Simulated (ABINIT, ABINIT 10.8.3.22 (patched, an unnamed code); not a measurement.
**BP (F-43m): G0W0 on several meshes in ABINIT**

How does the mesh move the gap of BP (F-43m)?

Calculated with ABINIT 10.8.3.22 (patched build); PBE and many-body steps on it, plane waves.

## 1. The starting structure

The structure is cubic, space group F-43m (No. 216). Conventional cell: a = 4.538 Å, b = 4.538 Å, c = 4.538 Å, α = 90.00°, β = 90.00°, γ = 90.00°. Nearest to B lie 4 P at 1.97 Å. Nearest to P lie 4 B at 1.97 Å. Farther neighbours are not listed.

Coordinates:

```cif
data_structure
_symmetry_space_group_name_H-M 'P 1'
_symmetry_Int_Tables_number 1
_cell_length_a 3.2089
_cell_length_b 3.2089
_cell_length_c 3.2089
_cell_angle_alpha 60.000
_cell_angle_beta 60.000
_cell_angle_gamma 60.000
_cell_volume 23.36
loop_
_atom_site_label
_atom_site_type_symbol
_atom_site_fract_x
_atom_site_fract_y
_atom_site_fract_z
_atom_site_occupancy
B1 B 0.00000 0.00000 0.00000 1
P2 P 0.25000 0.25000 0.25000 1
```

The cell and positions come from the Crystallography Open Database and are kept as given unless a step says otherwise.

## 2. Empty states on the mesh, 6×6×6 mesh, 61 bands

This step: ABINIT 10.8.3.22 (patched build); DFT, PBE, plane waves, norm-conserving pseudopotentials.

The sums over transitions need many empty states on a uniform mesh; this step solves for them.

The input, run.abi:

```
acell 3*1.0 Angstrom
rprim 
  0.000000000000 2.269000000000 2.269000000000
  2.269000000000 0.000000000000 2.269000000000
  2.269000000000 2.269000000000 0.000000000000
ntypat 2
znucl 5 15
natom 2
typat 1 2
xred 
  0.000000000000 0.000000000000 0.000000000000
  0.250000000000 0.250000000000 0.250000000000
pp_dirpath "pseudos"
pseudos "B.upf, P.upf"
ecut 34
ngkpt 6 6 6
nshiftk 1
shiftk 0 0 0
kptopt 1
chksymbreak 0
iscf -2
irdden 1
istwfk *1
nband 61
nbdbuf 4
tolwfr 1e-09
nstep 60
prtvol 0
indata_prefix "in"
outdata_prefix "out"
tmpdata_prefix "tmp"
```

Launch:

```bash
abinit run.abi > log
```

Numbers of over 12 decimals in the logs are rounded to 6 here.

What it wrote:

```text
.Version 10.8.3.22 of ABINIT. v10.8.2 released Aug 2026.

 Symmetries : space group F-4 3 m (#216); Bravais cF (face-center cubic)
[... echo of the input left out ...]
== DATASET  1 ==================================================================
-   mpi_nproc: 1, omp_nthreads: -1 (-1 if OMP is not activated)

--- !DatasetInfo
iteration_state: {dtset: 1, }
dimensions: {natom: 2, nkpt: 16, mband: 61, nsppol: 1, nspinor: 1, nspden: 1, mpw: 1524, }
cutoff_energies: {ecut:  34.0, pawecutdg:  -1.0, }
[...]
2.65939    2.68418    2.68418    2.68418    2.68597    2.68597    2.68597    2.72732
   2.72732    2.72732    2.92373    2.92373    2.92373    2.97434    3.02932    3.02932
   3.02932    3.19846    3.36903    3.72749    3.72821
 prteigrs : prtvol=0 or 1, do not print more k-points.

== END DATASET(S) ==============================================================
================================================================================

 -outvars: echo values of variables after computation  --------
            nband          61
             nkpt          16
          spgroup         216
 [... the other variables as echoed above ...]

 Calculation completed.
```

The job ended after 21 s (1 MPI rank of Arm Neoverse V2, shared host; peak memory 0.08 GiB).

Numbers from this step:

- gap: 1.347 eV
- k of the valence top: 0, 0, 0
- k of the conduction bottom: 0.5, 0.5, 0
- least direct gap: 3.407 eV
- k points computed: 16
- lowest point of the top converged band, above the valence top: 75.1663 eV

On this mesh the gap is 1.347 eV.

The density comes from a self-consistent run that is not shown.

## 3. Screening, 6×6×6 mesh, 25 bands, screening to 114.3 eV

The RPA dielectric matrix is built and inverted for each q.

This step: RPA screening on PBE, plane waves, norm-conserving pseudopotentials.

Changes to run.abi since step 2:

```diff
@@ -20,10 +20,11 @@
 chksymbreak 0
-iscf -2
-irdden 1
 istwfk *1
-nband 61
-nbdbuf 4
-tolwfr 1e-09
-nstep 60
-prtvol 0
+occopt 1
+irdwfk 1
+optdriver 3
+nband 25
+ecuteps 4.2
+inclvkb 2
+awtr 1
+symchi 1
 indata_prefix "in"
```

Launch:

```bash
abinit run.abi > log
```

What it wrote:

```text
.Version 10.8.3.22 of ABINIT. v10.8.2 released Aug 2026.

 Symmetries : space group F-4 3 m (#216); Bravais cF (face-center cubic)
[... echo of the input left out ...]
== DATASET  1 ==================================================================
-   mpi_nproc: 1, omp_nthreads: -1 (-1 if OMP is not activated)

--- !DatasetInfo
iteration_state: {dtset: 1, }
dimensions: {natom: 2, nkpt: 16, mband: 25, nsppol: 1, nspinor: 1, nspden: 1, mpw: 1524, }
cutoff_energies: {ecut:  34.0, pawecutdg:  -1.0, }
electrons: {nelect:   8.00000000E+00, charge:   0.00000000E+00, occopt:   1.00000000E+00, tsmear:   1.00000000E-02, }

 SCREENING: Calculation of the susceptibility and dielectric matrices

 Based on a program developped by R.W. Godby, V. Olevano, G. Onida, and L. Reining.
 Incorporated in ABINIT by V. Olevano, G.-M. Rignanese, and M. Torrent.
.Using double precision arithmetic ; gwpc =  8

[... cell and pseudopotentials left out ...]
--------------------------------------------------------------------------------

 ==== K-mesh for the wavefunctions ====
 Number of points in the irreducible wedge :    16
[... list of points left out ...]
 Together with 24 symmetry operations and time-reversal symmetry
 yields   216 points in the full Brillouin Zone.

 ==== Q-mesh for the screening function ====
 Number of points in the irreducible wedge :    16
[... list of points left out ...]
 Together with 24 symmetry operations and time-reversal symmetry
 yields   216 points in the full Brillouin Zone.

 setmesh: FFT mesh size selected  =    24x   24x   24
          total number of points  =        13824

 vcoul_init : cutoff-mode = AUXILIARY_FUNCTION
 q-points for optical limit:   1
     1)      0.000010    0.000020    0.000030

- screening: taking advantage of time-reversal symmetry
- Maximum band index for partially occupied states nbvw = 4
- Remaining bands to be divided among processors   nbcw = 21
- Number of bands treated by each node ~21

 Number of electrons calculated from density =    8.0000; Expected =    8.0000
 average of density, n =  0.050741
 r_s =    1.6757
 omega_plasma =   21.7288 [eV]

 calculating chi0 at frequencies [eV] :
  1    0.000000E+00    0.000000E+00
  2    0.000000E+00    2.172879E+01

--------------------------------------------------------------------------------
  q-point number  1        q = ( 0.000000, 0.000000, 0.000000) [r.l.u.]
--------------------------------------------------------------------------------
[... chi0 elements left out ...]
 For q-point:  0.000010 0.000020 0.000030
  dielectric constant =   9.7275
  dielectric constant without local fields =  10.6448

  Average fulfillment of the sum rule on Im[epsilon] for q-point    1 :     54.66  [%]
[... wings left out ...]
  q-point number  2        q = ( 0.166667, 0.000000, 0.000000) [r.l.u.]
--------------------------------------------------------------------------------
[... chi0 elements left out ...]
  Average fulfillment of the sum rule on Im[epsilon] for q-point    2 :     84.65  [%]

 [... 14 further q-points ...]
```

Wall time 16 s (1 MPI rank); peak memory 0.16 GiB.

Numbers from this step:

```
ε∞ with local fields, on this mesh, along the program's q direction : 9.727
the same without local fields                                       : 10.64
plasma frequency                                                    : 21.73 eV
plane waves in the screening matrix                                 : 59
```

Local fields lower ε∞ by 9 %.

## 4. 6×6×6

The self-energy is evaluated for the states that the input lists, and the levels follow from it, in one-shot runs by the linearised quasiparticle equation.

This step: G0W0 on PBE, plane waves, norm-conserving pseudopotentials.

Changes to run.abi since step 3:

```diff
@@ -23,8 +23,17 @@
 irdwfk 1
-optdriver 3
+optdriver 4
 nband 25
+gwcalctyp 0
+ecutsigx 34
+symsigma 1
+nkptgw 2
+kptgw 
+  0.0000000000 0.0000000000 0.0000000000
+  0.5000000000 0.5000000000 0.0000000000
+bdgw 
+  2 7
+  3 6
 ecuteps 4.2
-inclvkb 2
-awtr 1
-symchi 1
+irdscr 1
+ppmodel 1
 indata_prefix "in"
```

Launch:

```bash
abinit run.abi > log
```

What it wrote:

```text
.Version 10.8.3.22 of ABINIT. v10.8.2 released Aug 2026.

 Symmetries : space group F-4 3 m (#216); Bravais cF (face-center cubic)
[... echo of the input left out ...]
== DATASET  1 ==================================================================
-   mpi_nproc: 1, omp_nthreads: -1 (-1 if OMP is not activated)

--- !DatasetInfo
iteration_state: {dtset: 1, }
dimensions: {natom: 2, nkpt: 16, mband: 25, nsppol: 1, nspinor: 1, nspden: 1, mpw: 1524, }
cutoff_energies: {ecut:  34.0, pawecutdg:  -1.0, }
electrons: {nelect:   8.00000000E+00, charge:   0.00000000E+00, occopt:   1.00000000E+00, tsmear:   1.00000000E-02, }

 SIGMA: Calculation of the GW corrections

 Based on a program developped by R.W. Godby, V. Olevano, G. Onida, and L. Reining.
 Incorporated in ABINIT by V. Olevano, G.-M. Rignanese, and M. Torrent.
.Using double precision arithmetic ; gwpc =  8

[... cell and pseudopotentials left out ...]
--------------------------------------------------------------------------------

 ==== K-mesh for the wavefunctions ====
 Number of points in the irreducible wedge :    16
[... list of points left out ...]
 Together with 24 symmetry operations and time-reversal symmetry
 yields   216 points in the full Brillouin Zone.

 ==== Q-mesh for screening function ====
 Number of points in the irreducible wedge :    16
[... list of points left out ...]
 Together with 24 symmetry operations and time-reversal symmetry
 yields   216 points in the full Brillouin Zone.

 vcoul_init : cutoff-mode = AUXILIARY_FUNCTION
 q-points for optical limit:   1
     1)      0.000010    0.000020    0.000030
 setmesh: FFT mesh size selected  =    32x   32x   32
          total number of points  =        32768

 Number of electrons calculated from density =    8.0000; Expected =    8.0000
 average of density, n =  0.050741
 r_s =    1.6757
 omega_plasma =   21.7288 [eV]

 === KS Band Gaps ===
  >>>> For spin  1
   Minimum direct gap =   3.4068 [eV], located at k-point      :   0.0000  0.0000  0.0000
   Fundamental gap    =   1.3473 [eV], Top of valence bands at :   0.0000  0.0000  0.0000
                                       Bottom of conduction at :   0.5000  0.5000  0.0000
 SIGMA fundamental parameters:
 PLASMON POLE MODEL  1
 number of plane-waves for SigmaX                 1459
 number of plane-waves for SigmaC and W             59
 number of plane-waves for wavefunctions          1459
 number of bands                                    25
 number of independent spin polarizations            1
 number of spinorial components                      1
 number of k-points in IBZ                          16
 number of q-points in IBZ                          16
 number of symmetry operations                      24
 number of k-points in BZ                          216
 number of q-points in BZ                          216
 number of frequencies for dSigma/dE                 9
 frequency step for dSigma/dE [eV]                0.25
 number of omega for Sigma on real axis              0
 max omega for Sigma on real axis  [eV]           0.00
 zcut for avoiding poles [eV]                     0.10

 EPSILON^-1 parameters (SCR file):
 dimension of the eps^-1 matrix on file             59
 dimension of the eps^-1 matrix used                59
 number of plane-waves for wavefunctions          1459
 number of bands                                    25
 number of q-points in IBZ                          16
 number of frequencies                               2
 number of real frequencies                          1
 number of imag frequencies                          1

 matrix elements of self-energy operator (all in [eV])

 Perturbative Calculation

--- !SelfEnergy_ee
iteration_state: {dtset: 1, }
kpoint     : [   0.000,    0.000,    0.000, ]
spin       : 1
KS_gap     :    3.407
QP_gap     :    4.234
Delta_QP_KS:    0.827
data: !SigmaeeData |
     Band     E0 <VxcDFT>   SigX SigC(E0)      Z dSigC/dE  Sig(E)    E-E0       E
        2   7.266 -13.300 -15.048   1.667   0.797  -0.255 -13.364  -0.065   7.201
        3   7.266 -13.300 -15.048   1.667   0.797  -0.255 -13.364  -0.065   7.201
        4   7.266 -13.300 -15.048   1.667   0.797  -0.255 -13.364  -0.065   7.201
        5  10.672 -12.025  -7.238  -3.832   0.798  -0.253 -11.262   0.763  11.435
        6  10.672 -12.025  -7.238  -3.832   0.798  -0.253 -11.262   0.763  11.435
        7  10.672 -12.025  -7.238  -3.832   0.798  -0.253 -11.262   0.763  11.435

--- !SelfEnergy_ee
iteration_state: {dtset: 1, }
kpoint     : [   0.500,    0.500,    0.000, ]
spin       : 1
KS_gap     :    5.461
QP_gap     :    6.336
Delta_QP_KS:    0.875
data: !SigmaeeData |
     Band     E0 <VxcDFT>   SigX SigC(E0)      Z dSigC/dE  Sig(E)    E-E0       E
        3   3.152 -12.497 -15.992   3.030   0.776  -0.288 -12.858  -0.361   2.791
        4   3.152 -12.497 -15.992   3.030   0.776  -0.288 -12.858  -0.361   2.791
        5   8.613 -10.826  -6.523  -3.667   0.809  -0.237 -10.312   0.514   9.127
        6   8.933 -10.680  -6.271  -3.703   0.814  -0.229 -10.106   0.574   9.507

== END DATASET(S) ==============================================================
================================================================================

 -outvars: echo values of variables after computation  --------
           etotal      0.0000000000E+00
            nband          25
             nkpt          16
          spgroup         216
 [... the other variables as echoed above ...]

 Calculation completed.
```

Elapsed: 2.9 s, on 1 MPI rank; peak memory 0.16 GiB.

This step gave:

```yaml
g0w0_gap_on_the_points_computed: 1.926 eV
starting_gap_on_the_mesh: 1.347 eV
k_of_the_valence_top: 0, 0, 0
k_of_the_conduction_bottom: 0.5, 0.5, 0
z_at_the_valence_top: 0.797
z_at_the_conduction_bottom: 0.809
least_direct_g0w0_gap_on_the_computed_points: 4.234 eV
```

The gap on the mesh goes from 1.35 eV to 1.93 eV, a correction of +0.58 eV.

## 5. Empty states on the mesh, 4×4×4 mesh, 29 bands

This step: DFT, PBE, plane waves, norm-conserving pseudopotentials.

Changes to run.abi since step 4:

```diff
@@ -15,3 +15,3 @@
 ecut 34
-ngkpt 6 6 6
+ngkpt 4 4 4
 nshiftk 1
@@ -20,20 +20,10 @@
 chksymbreak 0
+iscf -2
+irdden 1
 istwfk *1
-occopt 1
-irdwfk 1
-optdriver 4
-nband 25
-gwcalctyp 0
-ecutsigx 34
-symsigma 1
-nkptgw 2
-kptgw 
-  0.0000000000 0.0000000000 0.0000000000
-  0.5000000000 0.5000000000 0.0000000000
-bdgw 
-  2 7
-  3 6
-ecuteps 4.2
-irdscr 1
-ppmodel 1
+nband 29
+nbdbuf 4
+tolwfr 1e-09
+nstep 60
+prtvol 0
 indata_prefix "in"
```

Launch:

```bash
abinit run.abi > log
```

What it wrote:

```text
.Version 10.8.3.22 of ABINIT. v10.8.2 released Aug 2026.

 Symmetries : space group F-4 3 m (#216); Bravais cF (face-center cubic)
[... echo of the input left out ...]
== DATASET  1 ==================================================================
-   mpi_nproc: 1, omp_nthreads: -1 (-1 if OMP is not activated)

--- !DatasetInfo
iteration_state: {dtset: 1, }
dimensions: {natom: 2, nkpt: 8, mband: 29, nsppol: 1, nspinor: 1, nspden: 1, mpw: 1524, }
cutoff_energies: {ecut:  34.0, pawecutdg:  -1.0, }
[...]
0.69047    0.70970    0.70970    0.84388    0.84388    0.84388    1.05819    1.38180
   1.38180    1.38180    1.61399    1.61399    1.61399    1.64730    1.64730    1.84832
   1.84832    1.84832    2.26354    2.26490    2.27374
 prteigrs : prtvol=0 or 1, do not print more k-points.

== END DATASET(S) ==============================================================
================================================================================

 -outvars: echo values of variables after computation  --------
            nband          29
             nkpt           8
          spgroup         216
 [... the other variables as echoed above ...]

 Calculation completed.
```

The job ended after 4.5 s (1 MPI rank; peak memory 0.06 GiB).

This step gave:

```
gap                                                           : 1.347 eV
k of the valence top                                          : 0, 0, 0
k of the conduction bottom                                    : 0.5, 0.5, 0
least direct gap                                              : 3.407 eV
k points computed                                             : 8
lowest point of the top converged band, above the valence top : 40.00 eV
```

On this mesh the gap is 1.347 eV.

(Part 1 of 2 ends here.)

[Paths, hosts, dates, memory and timing lines, banners, echoed tables and standing remarks are left out of the program output.]

[Logs are printed without paths, hosts, clocks, repeated set-up lines and the standing remarks that a program may print on its own settings, such as how far it seeks lower states.]

[Runs of the session that timed out or met a known fault of the program may be left out.]

[Hosts, paths, dates, database ids (printed as entryN), source tags and the programs' standing remarks are cut or masked in the printed files.]

[G0W0 gaps are taken among the corrected bands and points alone; a level outside them can change the order at an edge.]

[Where the unnamed code stands beside ABINIT at settings called matched, ABINIT's density can come from a denser mesh and the files from another edition; pairs whose starting gaps differed by over 0.03 eV were left out, so agreement reads better than it is.]
